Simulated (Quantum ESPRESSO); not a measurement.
## Moments of EuAl2Si2 from a parallel start

Aim: the moments that EuAl2Si2 holds when they start parallel.

Program: Quantum ESPRESSO 7.5. Level of theory: PBE with U = 3.6 eV on Eu f (atomic projectors); plane waves with SSSP 1.3 efficiency PBE potentials, no spin-orbit coupling. Results are calculated unless marked as measured.

**1. The structure**

Symmetry: P-3m1, No. 164, trigonal system. Conventional cell: a = 4.181 Å, b = 4.181 Å, c = 7.259 Å, α = 90.00°, β = 90.00°, γ = 120.00°. Nearest to Eu lie 6 Si at 3.07 Å. Nearest to Al lie 4 Si at 2.54 to 2.67 Å. Nearest to Si lie 4 Al at 2.54 to 2.67 Å and 3 Eu at 3.07 Å. Farther neighbours are not listed.

The cell comes from the Crystallography Open Database.

The settings of this session are cheaper than careful work needs (see the inputs), so it shows what such settings give, not the properties of the crystal.

**2. Run 1, typed as ferro +**

The signs are those of the starting moments on the seeded atoms, the atoms that are given a moment.

The input, pw.in:

```
&CONTROL
  calculation = 'scf'
  prefix = 'pwscf'
  outdir = './tmp'
  pseudo_dir = './pseudo'
  disk_io = 'nowf'
  tprnfor = .true.
  tstress = .true.
/
&SYSTEM
  ibrav = 0
  celldm(1) = 8
  nat = 5
  ntyp = 3
  ecutwfc = 50
  nbnd = 28
  occupations = 'smearing'
  smearing = 'mp'
  degauss = 0.01469973
  nspin = 2
  starting_magnetization(1) = 0.4118
  starting_magnetization(2) = 0
  starting_magnetization(3) = 0
/
&ELECTRONS
  conv_thr = 1d-08
  electron_maxstep = 150
  mixing_beta = 0.7
/
ATOMIC_SPECIES
Eu    151.9640 Eu.paw.z_17.atompaw.wentzcovitch.v1.2.upf
Al     26.9815 Al.pbe-n-kjpaw_psl.1.0.0.UPF
Si     28.0850 Si.pbe-n-rrkjus_psl.1.0.0.UPF
CELL_PARAMETERS alat
   0.9876181158825    0.0000000000000    0.0000000000000
  -0.4938090579413    0.8553023775866    0.0000000000000
   0.0000000000000    0.0000000000000    1.7146902423323
ATOMIC_POSITIONS crystal
Eu      0.0000000000    0.0000000000    0.0000000000
Al      0.3333333333    0.6666666667    0.6298000000
Al      0.6666666667    0.3333333333    0.3702000000
Si      0.3333333333    0.6666666667    0.2617000000
Si      0.6666666667    0.3333333333    0.7383000000
K_POINTS automatic
8 8 4 0 0 0
HUBBARD {atomic}
U Eu-4f 3.6000
```

Launch:

```console
OMP_NUM_THREADS=1 mpirun -n 4 pw.x -nk 4 -in pw.in > pw.out
```

The log of the run:

```text
Program PWSCF v.7.5 starts

     file Eu.paw.z_17.atompaw.wentzcovitch.v1.2.upf: wavefunction(s)  6S 0P 5D 0D 4F 0F renormalized
     file Al.pbe-n-kjpaw_psl.1.0.0.UPF: wavefunction(s)  3S 3P renormalized
     Message from routine setup:
     using ibrav=0 with symmetry is DISCOURAGED, use correct ibrav instead

     K-points division:     npool     =       4
     Subspace diagonalization in iterative solution of the eigenvalue problem:

     G-vector sticks info
     --------------------
     sticks:   dense  smooth     PW     G-vecs:    dense   smooth      PW
     Sum         859     859    253                35431    35431    5529

     Using Slab Decomposition

     bravais-lattice index     =            0
     lattice parameter (alat)  =       8.0000  a.u.
     unit-cell volume          =     741.5909 (a.u.)^3
     number of atoms/cell      =            5
     number of atomic types    =            3
     number of electrons       =        31.00
     number of Kohn-Sham states=           28
     kinetic-energy cutoff     =      50.0000  Ry
     charge density cutoff     =     200.0000  Ry
     scf convergence threshold =      1.0E-08
     mixing beta               =       0.7000
     number of iterations used =            8  plain     mixing
     Exchange-correlation= PBE
                           (   1   4   3   4   0   0   0)
     Hubbard projectors: atomic
     Hubbard parameters of DFT+U (Dudarev formulation) in eV:
     U(Eu-4f) =  3.6000

     Internal variables: lda_plus_u =T, lda_plus_u_kind = 0

     Internal variables: orbital_resolved =F, hub_pot_fix =F, apply_U = F

     celldm(1)=   8.000000  celldm(2)=   0.000000  celldm(3)=   0.000000
     celldm(4)=   0.000000  celldm(5)=   0.000000  celldm(6)=   0.000000

     crystal axes: (cart. coord. in units of alat)
               a(1) = (   0.987618   0.000000   0.000000 )
               a(2) = (  -0.493809   0.855302   0.000000 )
               a(3) = (   0.000000   0.000000   1.714690 )

     reciprocal axes: (cart. coord. in units 2 pi/alat)
               b(1) = (  1.012537  0.584589 -0.000000 )
               b(2) = (  0.000000  1.169177  0.000000 )
               b(3) = (  0.000000 -0.000000  0.583196 )

     PseudoPot. # 1 for Eu read from file:
     Eu.paw.z_17.atompaw.wentzcovitch.v1.2.upf
     Pseudo is Projector augmented-wave + core cor, Zval = 17.0
     Generated using ATOMPAW code
     Shape of augmentation charge: BESSEL
     Using radial grid of 1109 points,  8 beta functions with:
                l(1) =   0
                l(2) =   0
                l(3) =   1
                l(4) =   1
                l(5) =   2
                l(6) =   2
                l(7) =   3
                l(8) =   3
     Q(r) pseudized with 0 coefficients

     PseudoPot. # 2 for Al read from file:
     Al.pbe-n-kjpaw_psl.1.0.0.UPF
     Pseudo is Projector augmented-wave + core cor, Zval =  3.0
     Generated using "atomic" code by A. Dal Corso  v.5.1
     Shape of augmentation charge: PSQ
     Using radial grid of 1135 points,  6 beta functions with:
                l(1) =   0
                l(2) =   0
                l(3) =   1
                l(4) =   1
                l(5) =   2
                l(6) =   2
     Q(r) pseudized with 0 coefficients

     PseudoPot. # 3 for Si read from file:
     Si.pbe-n-rrkjus_psl.1.0.0.UPF
     Pseudo is Ultrasoft + core correction, Zval =  4.0
     Generated using "atomic" code by A. Dal Corso  v.5.1
     Using radial grid of 1141 points,  6 beta functions with:
                l(1) =   0
                l(2) =   0
                l(3) =   1
                l(4) =   1
                l(5) =   2
                l(6) =   2
     Q(r) pseudized with 0 coefficients

     atomic species   valence    mass     pseudopotential
     Eu               17.00   151.96400     Eu( 1.00)
     Al                3.00    26.98150     Al( 1.00)
     Si                4.00    28.08500     Si( 1.00)

     Starting magnetic structure
     atomic species   magnetization
     Eu              0.412
     Al              0.000
     Si              0.000

     12 Sym. Ops., with inversion, found

   Cartesian axes

     site n.     atom                  positions (alat units)
         1        Eu     tau(   1) = (   0.0000000   0.0000000   0.0000000  )
         2        Al     tau(   2) = (  -0.0000000   0.5702016   1.0799119  )
         3        Al     tau(   3) = (   0.4938091   0.2851008   0.6347783  )
         4        Si     tau(   4) = (  -0.0000000   0.5702016   0.4487344  )
         5        Si     tau(   5) = (   0.4938091   0.2851008   1.2659558  )

     number of k points=    35  Methfessel-Paxton smearing, width (Ry)=  0.0147
                       cart. coord. in units 2pi/alat
        k(    1) = (   0.0000000   0.0000000   0.0000000), wk =   0.0039062
        k(    2) = (   0.0000000   0.0000000   0.1457989), wk =   0.0078125
        k(    3) = (   0.0000000   0.0000000  -0.2915979), wk =   0.0039062
        k(    4) = (   0.0000000   0.1461471   0.0000000), wk =   0.0234375
        k(    5) = (   0.0000000   0.1461471   0.1457989), wk =   0.0234375
        [... 30 further k-points ...]

     Dense  grid:    35431 G-vectors     FFT dimensions: (  36,  36,  64)

     Generating pointlists ...
     new r_m :   0.2993 (alat units)  2.3945 (a.u.) for type    1
     new r_m :   0.2474 (alat units)  1.9793 (a.u.) for type    2
     new r_m :   0.2474 (alat units)  1.9793 (a.u.) for type    3

     Initial potential from superposition of free atoms

     starting charge      30.9896, renormalised to      31.0000

     STARTING HUBBARD OCCUPATIONS:

     =================== HUBBARD OCCUPATIONS ===================
     ------------------------ ATOM    1 ------------------------
     Tr[ns(  1)] (up, down, total) =   6.00000  0.00000  6.00000
     Atomic magnetic moment for atom   1 =   6.00000
     [... lines left out ...]
     Number of occupied Hubbard levels =    6.0000

     Atomic wfc used for Hubbard projectors are NOT orthogonalized

     Starting wfcs are   48 randomized atomic wfcs
     Checking if some PAW data can be deallocated...

     Self-consistent Calculation

     iteration #  1     ecut=    50.00 Ry     beta= 0.70
     Davidson diagonalization with overlap
     ethr =  1.00E-02,  avg # of iterations =  3.9

     =================== HUBBARD OCCUPATIONS ===================
     ------------------------ ATOM    1 ------------------------
     Tr[ns(  1)] (up, down, total) =   6.99793  0.04121  7.03913
     Atomic magnetic moment for atom   1 =   6.95672
     [... lines left out ...]
     Number of occupied Hubbard levels =    7.0391

     total energy              =    -744.10299401 Ry
     estimated scf accuracy    <       0.70118442 Ry

     total magnetization       =     7.15 Bohr mag/cell
     absolute magnetization    =     7.59 Bohr mag/cell

     iteration #  2     ecut=    50.00 Ry     beta= 0.70
     Davidson diagonalization with overlap
     ethr =  2.26E-03,  avg # of iterations =  8.1

     total energy              =    -741.05179968 Ry
     estimated scf accuracy    <      39.62810004 Ry

     total magnetization       =     0.67 Bohr mag/cell
     absolute magnetization    =     0.70 Bohr mag/cell

     iteration #  3     ecut=    50.00 Ry     beta= 0.70
     Davidson diagonalization with overlap
     ethr =  2.26E-03,  avg # of iterations =  5.0

     total energy              =    -744.54331110 Ry
     estimated scf accuracy    <       0.47307481 Ry

     total magnetization       =     7.16 Bohr mag/cell
     absolute magnetization    =     7.47 Bohr mag/cell

     [... further iterations left out ...]

     iteration # 16     ecut=    50.00 Ry     beta= 0.70
     Davidson diagonalization with overlap
     ethr =  7.48E-10,  avg # of iterations =  2.2

     total energy              =    -744.48851769 Ry
     estimated scf accuracy    <       0.00000001 Ry

     total magnetization       =     6.99 Bohr mag/cell
     absolute magnetization    =     7.22 Bohr mag/cell

     iteration # 17     ecut=    50.00 Ry     beta= 0.70
     Davidson diagonalization with overlap
     ethr =  4.01E-11,  avg # of iterations =  4.3

     total energy              =    -744.48851770 Ry
     estimated scf accuracy    <       0.00000005 Ry

     total magnetization       =     6.99 Bohr mag/cell
     absolute magnetization    =     7.22 Bohr mag/cell

     iteration # 18     ecut=    50.00 Ry     beta= 0.70
     Davidson diagonalization with overlap
     ethr =  4.01E-11,  avg # of iterations =  1.2

     total energy              =    -744.48851769 Ry
     estimated scf accuracy    <       0.00000002 Ry

     total magnetization       =     6.99 Bohr mag/cell
     absolute magnetization    =     7.22 Bohr mag/cell

     iteration # 19     ecut=    50.00 Ry     beta= 0.70
     Davidson diagonalization with overlap
     ethr =  4.01E-11,  avg # of iterations =  1.0

     Magnetic moment per site  (integrated on atomic sphere of radius R)
     atom   1 (R=0.299)  charge= 14.8512  magn=  6.8061
     atom   2 (R=0.247)  charge=  1.1498  magn= -0.0058
     atom   3 (R=0.247)  charge=  1.1498  magn= -0.0058
     atom   4 (R=0.247)  charge=  2.1993  magn= -0.0313
     atom   5 (R=0.247)  charge=  2.1993  magn= -0.0313

     End of self-consistent calculation

     =================== HUBBARD OCCUPATIONS ===================
     ------------------------ ATOM    1 ------------------------
     Tr[ns(  1)] (up, down, total) =   6.85457  0.01553  6.87010
     Atomic magnetic moment for atom   1 =   6.83904
     [... lines left out ...]
     Number of occupied Hubbard levels =    6.8701

     [... lines left out ...]
     the Fermi energy is     7.9631 ev

!    total energy              =    -744.48851769 Ry
     estimated scf accuracy    <          8.6E-09 Ry
     smearing contrib. (-TS)   =       0.00028757 Ry
     internal energy E=F+TS    =    -744.48880525 Ry

     The total energy is F=E-TS. E is the sum of the following terms:
     one-electron contribution =    -124.08834159 Ry
     hartree contribution      =      80.60846105 Ry
     xc contribution           =     -38.77948803 Ry
     ewald contribution        =    -136.08115455 Ry
     Hubbard energy            =       0.02083724 Ry
     one-center paw contrib.   =    -526.16911937 Ry

     total magnetization       =     6.99 Bohr mag/cell
     absolute magnetization    =     7.22 Bohr mag/cell

     convergence has been achieved in  19 iterations

     Forces acting on atoms (cartesian axes, Ry/au):

     atom    1 type  1   force =     0.00000000    0.00000000    0.00000000
     atom    2 type  2   force =     0.00000000    0.00000000   -0.00243128
     atom    3 type  2   force =     0.00000000    0.00000000    0.00243128
     atom    4 type  3   force =     0.00000000    0.00000000    0.01841697
     atom    5 type  3   force =     0.00000000    0.00000000   -0.01841697

     Total force =     0.026272     Total SCF correction =     0.000023

     Computing stress (Cartesian axis) and pressure

          total   stress  (Ry/bohr**3)                   (kbar)     P=       -8.67
  -0.00000049  -0.00000000   0.00000000           -0.07       -0.00        0.00
  -0.00000000  -0.00000049  -0.00000000           -0.00       -0.07       -0.00
  -0.00000000  -0.00000000  -0.00017594           -0.00       -0.00      -25.88

=------------------------------------------------------------------------------=
   JOB DONE.
=------------------------------------------------------------------------------=
```

Wall time 87 s (4 MPI ranks of Intel Xeon 6975P-C (Granite Rapids), shared host); peak memory 0.96 GiB.

Spin moment in the atom's sphere by atom:

| atom | spin moment in the atom's sphere (μB) |
| --- | --- |
| Eu1 | 6.81 |
| Al2 | -0.01 |
| Al3 | -0.01 |
| Si4 | -0.03 |
| Si5 | -0.03 |

Read from the output:

- smearing term TS: -0.003913 eV
- pressure: -0.8675 GPa
- magnetization: 6.993 μB
- absolute magnetization: 7.223 μB
- final state: ferromagnetic

**3. Start 2: no spin polarisation**

Changes to pw.in since step 2:

```diff
@@ -15,3 +15,3 @@
   ecutwfc = 50
-  nbnd = 28
+  nbnd = 24
   occupations = 'smearing'
@@ -19,6 +19,2 @@
   degauss = 0.01469973
-  nspin = 2
-  starting_magnetization(1) = 0.4118
-  starting_magnetization(2) = 0
-  starting_magnetization(3) = 0
 /
```

The log of the run:

```text
[banner, memory and clock lines left out]
Program PWSCF v.7.5 starts

     file Eu.paw.z_17.atompaw.wentzcovitch.v1.2.upf: wavefunction(s)  6S 0P 5D 0D 4F 0F renormalized
     file Al.pbe-n-kjpaw_psl.1.0.0.UPF: wavefunction(s)  3S 3P renormalized
     Message from routine setup:
     using ibrav=0 with symmetry is DISCOURAGED, use correct ibrav instead

     bravais-lattice index     =            0
     lattice parameter (alat)  =       8.0000  a.u.
     unit-cell volume          =     741.5909 (a.u.)^3
     number of atoms/cell      =            5
     number of atomic types    =            3
     number of electrons       =        31.00
     number of Kohn-Sham states=           24
     kinetic-energy cutoff     =      50.0000  Ry
     charge density cutoff     =     200.0000  Ry
     scf convergence threshold =      1.0E-08
     mixing beta               =       0.7000
     number of iterations used =            8  plain     mixing
     Exchange-correlation= PBE
                           (   1   4   3   4   0   0   0)
     Hubbard projectors: atomic
     Hubbard parameters of DFT+U (Dudarev formulation) in eV:
     U(Eu-4f) =  3.6000

     Internal variables: lda_plus_u =T, lda_plus_u_kind = 0

     Internal variables: orbital_resolved =F, hub_pot_fix =F, apply_U = F

     celldm(1)=   8.000000  celldm(2)=   0.000000  celldm(3)=   0.000000
     celldm(4)=   0.000000  celldm(5)=   0.000000  celldm(6)=   0.000000

     crystal axes: (cart. coord. in units of alat)
               a(1) = (   0.987618   0.000000   0.000000 )
               a(2) = (  -0.493809   0.855302   0.000000 )
               a(3) = (   0.000000   0.000000   1.714690 )

     reciprocal axes: (cart. coord. in units 2 pi/alat)
               b(1) = (  1.012537  0.584589 -0.000000 )
               b(2) = (  0.000000  1.169177  0.000000 )
               b(3) = (  0.000000 -0.000000  0.583196 )

     PseudoPot. # 1 for Eu read from file:
     Eu.paw.z_17.atompaw.wentzcovitch.v1.2.upf
     Pseudo is Projector augmented-wave + core cor, Zval = 17.0

     PseudoPot. # 2 for Al read from file:
     Al.pbe-n-kjpaw_psl.1.0.0.UPF
     Pseudo is Projector augmented-wave + core cor, Zval =  3.0

     PseudoPot. # 3 for Si read from file:
     Si.pbe-n-rrkjus_psl.1.0.0.UPF
     Pseudo is Ultrasoft + core correction, Zval =  4.0

     atomic species   valence    mass     pseudopotential
     Eu               17.00   151.96400     Eu( 1.00)
     Al                3.00    26.98150     Al( 1.00)
     Si                4.00    28.08500     Si( 1.00)

     12 Sym. Ops., with inversion, found

   Cartesian axes

     site n.     atom                  positions (alat units)
         1        Eu     tau(   1) = (   0.0000000   0.0000000   0.0000000  )
         2        Al     tau(   2) = (  -0.0000000   0.5702016   1.0799119  )
         3        Al     tau(   3) = (   0.4938091   0.2851008   0.6347783  )
         4        Si     tau(   4) = (  -0.0000000   0.5702016   0.4487344  )
         5        Si     tau(   5) = (   0.4938091   0.2851008   1.2659558  )

     number of k points=    35  Methfessel-Paxton smearing, width (Ry)=  0.0147
                       cart. coord. in units 2pi/alat
        k(    1) = (   0.0000000   0.0000000   0.0000000), wk =   0.0078125
        k(    2) = (   0.0000000   0.0000000   0.1457989), wk =   0.0156250
        k(    3) = (   0.0000000   0.0000000  -0.2915979), wk =   0.0078125
        k(    4) = (   0.0000000   0.1461471   0.0000000), wk =   0.0468750
        k(    5) = (   0.0000000   0.1461471   0.1457989), wk =   0.0468750
        [... 30 further k-points ...]

     Dense  grid:    35431 G-vectors     FFT dimensions: (  36,  36,  64)

     Initial potential from superposition of free atoms

     starting charge      30.9896, renormalised to      31.0000

     STARTING HUBBARD OCCUPATIONS:

     =================== HUBBARD OCCUPATIONS ===================
     ------------------------ ATOM    1 ------------------------
     Tr[ns(  1)] =   6.00000
     [... lines left out ...]
     Number of occupied Hubbard levels =    6.0000

     Atomic wfc used for Hubbard projectors are NOT orthogonalized

     Starting wfcs are   48 randomized atomic wfcs
     Checking if some PAW data can be deallocated...

     Self-consistent Calculation

     iteration #  1     ecut=    50.00 Ry     beta= 0.70
     Davidson diagonalization with overlap
     ethr =  1.00E-02,  avg # of iterations =  2.8

     =================== HUBBARD OCCUPATIONS ===================
     ------------------------ ATOM    1 ------------------------
     Tr[ns(  1)] =   9.40451
     [... lines left out ...]
     Number of occupied Hubbard levels =    9.4045

     total energy              =    -737.22471470 Ry
     estimated scf accuracy    <       5.52435820 Ry

     iteration #  2     ecut=    50.00 Ry     beta= 0.70
     Davidson diagonalization with overlap
     ethr =  1.00E-02,  avg # of iterations =  7.2

     total energy              =    -743.13003008 Ry
     estimated scf accuracy    <     107.05748516 Ry

     [... further iterations left out ...]

     iteration # 60     ecut=    50.00 Ry     beta= 0.70
     Davidson diagonalization with overlap
     ethr =  4.04E-11,  avg # of iterations =  4.1

     total energy              =    -743.86475327 Ry
     estimated scf accuracy    <       0.00000004 Ry

     iteration # 61     ecut=    50.00 Ry     beta= 0.70
     Davidson diagonalization with overlap
     ethr =  4.04E-11,  avg # of iterations =  2.0

     End of self-consistent calculation

     =================== HUBBARD OCCUPATIONS ===================
     ------------------------ ATOM    1 ------------------------
     Tr[ns(  1)] =   6.64892
     [... lines left out ...]
     Number of occupied Hubbard levels =    6.6489
     [... lines left out ...]
     the Fermi energy is     8.2213 ev

!    total energy              =    -743.86475328 Ry
     estimated scf accuracy    <          3.2E-09 Ry
     smearing contrib. (-TS)   =      -0.00527100 Ry
     internal energy E=F+TS    =    -743.85948228 Ry

     The total energy is F=E-TS. E is the sum of the following terms:
     one-electron contribution =    -122.73155755 Ry
     hartree contribution      =      79.40054701 Ry
     xc contribution           =     -37.62443654 Ry
     ewald contribution        =    -136.08115455 Ry
     Hubbard energy            =       0.12995475 Ry
     one-center paw contrib.   =    -526.95283540 Ry

     convergence has been achieved in  61 iterations

     Forces acting on atoms (cartesian axes, Ry/au):

     atom    1 type  1   force =     0.00000000   -0.00000000    0.00000000
     atom    2 type  2   force =     0.00000000    0.00000000   -0.00074342
     atom    3 type  2   force =     0.00000000    0.00000000    0.00074342
     atom    4 type  3   force =     0.00000000    0.00000000    0.01378604
     atom    5 type  3   force =     0.00000000    0.00000000   -0.01378604

     Total force =     0.019525     Total SCF correction =     0.000010

     Computing stress (Cartesian axis) and pressure

          total   stress  (Ry/bohr**3)                   (kbar)     P=      -27.87
  -0.00009623  -0.00000000  -0.00000000          -14.16       -0.00       -0.00
  -0.00000000  -0.00009623  -0.00000000           -0.00      -14.16       -0.00
  -0.00000000  -0.00000000  -0.00037597           -0.00       -0.00      -55.31
```

The job ended after 98 s (4 MPI ranks; peak memory 0.74 GiB; 6.5 min of CPU time).

Read from the output:

```
smearing term TS : 0.07172 eV
pressure         : -2.787 GPa
final state      : non-magnetic (no spin polarisation)
```

(Part 1 of 2 ends here.)

[Logs and program files are shortened in this print: banners, set-up blocks, solver, clock and traceback lines can be left out without a mark of their own.]

[Logs are printed without paths, hosts, clocks, repeated set-up lines and the standing remarks that a program may print on its own settings, such as how far it seeks lower states.]

[Hosts, paths, dates, database ids (printed as entryN), source tags and the programs' standing remarks are cut or masked in the printed files.]

[Where a cell is said to come from a database of computed structures, the database is the Materials Project.]
